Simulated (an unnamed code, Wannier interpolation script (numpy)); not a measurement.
**HgS: cost and accuracy of the Hall conductivities**

Cheaper and tighter settings are run for HgS. Which results move, and what do they cost?

Main program and level: unnamed code; PBEsol, plane waves, spinors with spin–orbit coupling; Wannier interpolation.

This is a report of a sequence of runs, with most program output left out.

**1. The starting structure**

The structure is cubic, space group F-43m (No. 216). The conventional cell has a = 5.852 Å, b = 5.852 Å, c = 5.852 Å, α = 90.00°, β = 90.00°, γ = 90.00°. Nearest to Hg lie 4 S at 2.53 Å. Nearest to S lie 4 Hg at 2.53 Å. Farther neighbours and most contacts between anions are not listed.

The cell is taken from the Crystallography Open Database. 

**2. SCF on spinors, the unnamed code**

A spin Hall current needs spin–orbit coupling here, so the states are spinors from the start. The run fixes the density and the energy scale for the windows of the Wannier step. A path through the zone is solved too, as a test for the model.

input.yaml

```yaml
crystal:
  lattice:
    - [0.0, 2.92585, 2.92585]
    - [2.92585, 0.0, 2.92585]
    - [2.92585, 2.92585, 0.0]
  atoms:
    - { symbol: Hg, position: [0.0, 0.0, 0.0] }
    - { symbol: S, position: [0.25, 0.25, 0.25] }
kpoints:
  mp_grid: { grid: [5, 5, 5] }
  band_path:
    path:
      - [0.0, 0.0, 0.0]
      - [-0.5, -0.5, 0.0]
      - [-0.375, -0.375, 0.25]
      - [-0.375, 0.0, 0.375]
      - [0.0, 0.0, 0.0]
      - [0.0, 0.0, 0.5]
    npoints: 15
scf:
  occupations: { method: fermi_dirac, width: 0.05 }
  n_extra_bands: 4
  max_iter: 120
hamiltonian:
  xc: pbesol
magnetization:
  noncollinear: true
  spin_orbit: true
output:
  write_bands: true
  eigenvalues: true
checkpoint:
  write: ck
```

Launch:

```bash
$ dft run input.yaml --threads 4 --pin off --max-ram 9216MiB --backend cpu --events-out ev --progress --plain --runs-dir out
```

It took 2.4 s on 4 threads of Intel Xeon Platinum 8488C (Sapphire Rapids), shared host; peak memory 0.48 GiB; 8 s of CPU time.

This step gave:

```yaml
fermi_energy: 8.277 eV
gap_the_smaller_of_mesh_and_path: 0.044 eV
```

The run, held to time reversal, converged; its Fermi energy lies at 8.28 eV on this program's zero.

**3. The Wannier set**

Hall sums need up to millions of k-points, far too many to solve directly. Wannier functions carry the Hamiltonian from a coarse mesh to any point. States in the frozen window are kept exactly on the mesh, and the wide outer window gives the s and p orbitals states to project on.

Trial orbitals: Hg 6s, Hg 5d, S 3s and S 3p (20 spinor functions). The windows are counted from the Fermi energy of the run before: outer to 10.0 eV above it, frozen to -0.3 eV.

input.yaml, the sections that differ from step 2:

```yaml
kpoints:
  mp_grid: { grid: [5, 5, 5] }
checkpoint:
  read: ck
output:
  wannier:
    kmesh: [3, 3, 3]
    projections:
      - { species: Hg, l: s, shell: 6 }
      - { species: Hg, l: d, shell: 5 }
      - { species: S, l: s, shell: 3 }
      - { species: S, l: p, shell: 3 }
    seedname: w
    disentanglement: { window: [-5.23, 18.29], frozen_window: [-5.23, 7.96] }
# crystal, scf, hamiltonian, magnetization: as in step 2
```

It took 1.9 s on 4 threads; peak memory 0.49 GiB.

The run wrote the overlaps, projections and energies for the next step.

**4. Interpolation on dense meshes**

Now the model is summed over the zone. Several meshes show the convergence; the finer ones use the symmetry of the state to skip equivalent points.

A script picks the subspace from the projections, lowers the spread by a short descent, and takes spin and orbital operators from the orthonormalised projections. Pairs of states closer than 0.02 eV are damped in the spin and orbital sums (the key broadening serves the optics alone). Meshes are rounded to multiples of the Wannier mesh, and the results are averaged over the point group, which imposes its zeros and equalities. The tops of the windows are set anew from the energies on the Wannier mesh. 

berry.in

```
seed = w
model = projections
fermi_energy = 8.28631
temperature = 100
threads = 4
meshes = 30 30 30  63 63 63  93 93 93
reduce_mesh = true
outer_window = -5.23 16.99
frozen_window = -5.23 8.21
subspace_iterations = 15
spread_steps = 150
start = atomic
broadening = 0.1
plane = -0.5 -0.5 -0.0  1 0 0  0 1 0
plane_points = 61
bands_file = bands.tsv
path = 0 0 0  -0.5 -0.5 0  -0.375 -0.375 0.25  -0.375 -0 0.375  0 0 0  -0 -0 0.5
check_window = 0.32
```

Launch:

```bash
$ python berry.py berry.in
```

It took 13 s on 4 threads; peak memory 0.12 GiB; 44 s of CPU time.

The frozen window ends too close to the Fermi energy, so its sums are not taken as properties.

This step gave:

```
least singular value of the projections            : 0.5788
miss along the path near the Fermi energy, r.m.s.  : 0.007194 eV
miss along the path near the Fermi energy, largest : 0.02268 eV
```

**5. The state with spin–orbit coupling, the unnamed code**

The chain is run anew with the self-consistent mesh and the Wannier mesh raised together, so their effects aren't told apart.

input.yaml, the sections that differ from step 3:

```yaml
kpoints:
  mp_grid: { grid: [6, 6, 6] }
  band_path:
    path:
      - [0.0, 0.0, 0.0]
      - [-0.5, -0.5, 0.0]
      - [-0.375, -0.375, 0.25]
      - [-0.375, 0.0, 0.375]
      - [0.0, 0.0, 0.0]
      - [0.0, 0.0, 0.5]
    npoints: 15
output:
  write_bands: true
  eigenvalues: true
checkpoint:
  write: ck
# crystal, scf, hamiltonian, magnetization: as in step 3
```

Launch:

```bash
$ dft run input.yaml --threads 4 --pin off --max-ram 9216MiB --backend cpu --events-out ev --progress --plain --runs-dir out
```

The job ended after 2.7 s (4 threads; peak memory 0.51 GiB; 9.1 s of CPU time).

This step gave:

| Item | Value |
| --- | --- |
| Fermi energy | 8.278 eV |
| gap, the smaller of mesh and path | 0.045 eV |

The run, held to time reversal, converged; its Fermi energy lies at 8.28 eV on this program's zero.

Against the run before, the free energy moves by -4.9 meV an atom.

**6. The Wannier set**

The Wannier step is made anew for this run.

Trial orbitals: Hg 6s, Hg 5d, S 3s and S 3p (20 spinor functions). The windows are counted from the Fermi energy of the run before: outer to 10.0 eV above it, frozen to -0.3 eV.

input.yaml, the sections that differ from step 5:

```yaml
kpoints:
  mp_grid: { grid: [6, 6, 6] }
checkpoint:
  read: ck
output:
  wannier:
    kmesh: [4, 4, 4]
    projections:
      - { species: Hg, l: s, shell: 6 }
      - { species: Hg, l: d, shell: 5 }
      - { species: S, l: s, shell: 3 }
      - { species: S, l: p, shell: 3 }
    seedname: w
    disentanglement: { window: [-5.24, 18.28], frozen_window: [-5.24, 7.96] }
# crystal, scf, hamiltonian, magnetization: as in step 5
```

The job ended after 2.7 s (4 threads; peak memory 0.51 GiB).

The run wrote the overlaps, projections and energies for the next step.

**7. Interpolation on dense meshes**

The script again builds its own model from the overlaps and sums it.

berry.in

```
seed = w
model = projections
fermi_energy = 8.28278
temperature = 100
threads = 4
meshes = 28 28 28  60 60 60  92 92 92
reduce_mesh = true
outer_window = -5.24 16.51
frozen_window = -5.24 8.21
subspace_iterations = 15
spread_steps = 150
start = atomic
broadening = 0.2
plane = -0.5 -0.0 -0.5  1 0 0  0 0 1
plane_points = 61
bands_file = bands.tsv
path = 0 0 0  -0.5 -0.5 0  -0.375 -0.375 0.25  -0.375 -0 0.375  0 0 0  -0 -0 0.5
check_window = 0.32
```

Launch:

```bash
$ python berry.py berry.in
```

Run time: 13 s. Hardware: 4 threads; peak memory 0.14 GiB; 43 s of CPU time.

The frozen window ends too close to the Fermi energy, so its sums are not taken as properties.

Read from the output:

```
least singular value of the projections            : 0.5347
miss along the path near the Fermi energy, r.m.s.  : 0.008440 eV
miss along the path near the Fermi energy, largest : 0.04239 eV
```

**8. The state with spin–orbit coupling, the unnamed code**

input.yaml, the sections that differ from step 6:

```yaml
kpoints:
  mp_grid: { grid: [8, 8, 8] }
  band_path:
    path:
      - [0.0, 0.0, 0.0]
      - [-0.5, -0.5, 0.0]
      - [-0.375, -0.375, 0.25]
      - [-0.375, 0.0, 0.375]
      - [0.0, 0.0, 0.0]
      - [0.0, 0.0, 0.5]
    npoints: 15
output:
  write_bands: true
  eigenvalues: true
checkpoint:
  write: ck
# crystal, scf, hamiltonian, magnetization: as in step 6
```

Launch:

```bash
$ dft run input.yaml --threads 4 --pin off --max-ram 9216MiB --backend cpu --events-out ev --progress --plain --runs-dir out
```

The job ended after 3.4 s (4 threads; peak memory 0.54 GiB; 12 s of CPU time).

Numbers from this step:

```yaml
fermi_energy: 8.301 eV
gap_the_smaller_of_mesh_and_path: 0.045 eV
```

The run, held to time reversal, converged; its Fermi energy lies at 8.30 eV on this program's zero.

Against the run before, the free energy moves by -2.2 meV an atom.

**9. The Wannier set**

Trial orbitals: Hg 6s, Hg 5d, S 3s and S 3p (20 spinor functions). The windows are counted from 8.28 eV, midway between the highest filled and the lowest empty state of the run before: outer to 10.0 eV above it, frozen to -0.3 eV.

input.yaml, the sections that differ from step 8:

```yaml
kpoints:
  mp_grid: { grid: [8, 8, 8] }
checkpoint:
  read: ck
output:
  wannier:
    kmesh: [5, 5, 5]
    projections:
      - { species: Hg, l: s, shell: 6 }
      - { species: Hg, l: d, shell: 5 }
      - { species: S, l: s, shell: 3 }
      - { species: S, l: p, shell: 3 }
    seedname: w
    disentanglement: { window: [-5.24, 18.28], frozen_window: [-5.24, 7.95] }
# crystal, scf, hamiltonian, magnetization: as in step 8
```

The job ended after 4.1 s (4 threads; peak memory 0.6 GiB; 13 s of CPU time).

The run wrote the overlaps, projections and energies for the next step.

**10. Interpolation on dense meshes**

berry.in

```
seed = w
model = projections
fermi_energy = 8.28115
temperature = 100
threads = 4
meshes = 30 30 30  60 60 60  95 95 95
reduce_mesh = true
outer_window = -5.24 16.97
frozen_window = -5.24 8.20
subspace_iterations = 15
spread_steps = 150
start = atomic
broadening = 0.1
plane = -0.5 -0.5 -0.0  1 0 0  0 1 0
plane_points = 61
bands_file = bands.tsv
path = 0 0 0  -0.5 -0.5 0  -0.375 -0.375 0.25  -0.375 -0 0.375  0 0 0  -0 -0 0.5
check_window = 0.32
```

Launch:

```bash
$ python berry.py berry.in
```

It took 16 s on 4 threads; peak memory 0.2 GiB.

The frozen window ends too close to the Fermi energy, so its sums are not taken as properties.

Numbers from this step:

| Quantity | Value |
| --- | --- |
| least singular value of the projections | 0.5743 |
| miss along the path near the Fermi energy, r.m.s. | 0.007344 eV |
| miss along the path near the Fermi energy, largest | 0.03694 eV |

**11. Results**

| Item | Value |
| --- | --- |
| comparison | none obtained |

What this shows: Fewer than two runs gave values that stand (420 eV, SCF 5×5×5, Wannier 3×3×3: the model missed its limits, 420 eV, SCF 6×6×6, Wannier 4×4×4: the model missed its limits and 420 eV, SCF 8×8×8, Wannier 5×5×5: the model missed its limits), so the series gives no comparison.

[Logs and program files are shortened in this print: banners, set-up blocks, solver, clock and traceback lines can be left out without a mark of their own.]

[Logs are printed without paths, hosts, clocks, repeated set-up lines and the standing remarks that a program may print on its own settings, such as how far it seeks lower states.]

[Hosts, paths, dates, database ids (printed as entryN), source tags and the programs' standing remarks are cut or masked in the printed files.]

[Where a cell is said to come from a database of computed structures, the database is the Materials Project.]

[Lattice constants of own cells that a recipe calls measured were typed without a cited source.]
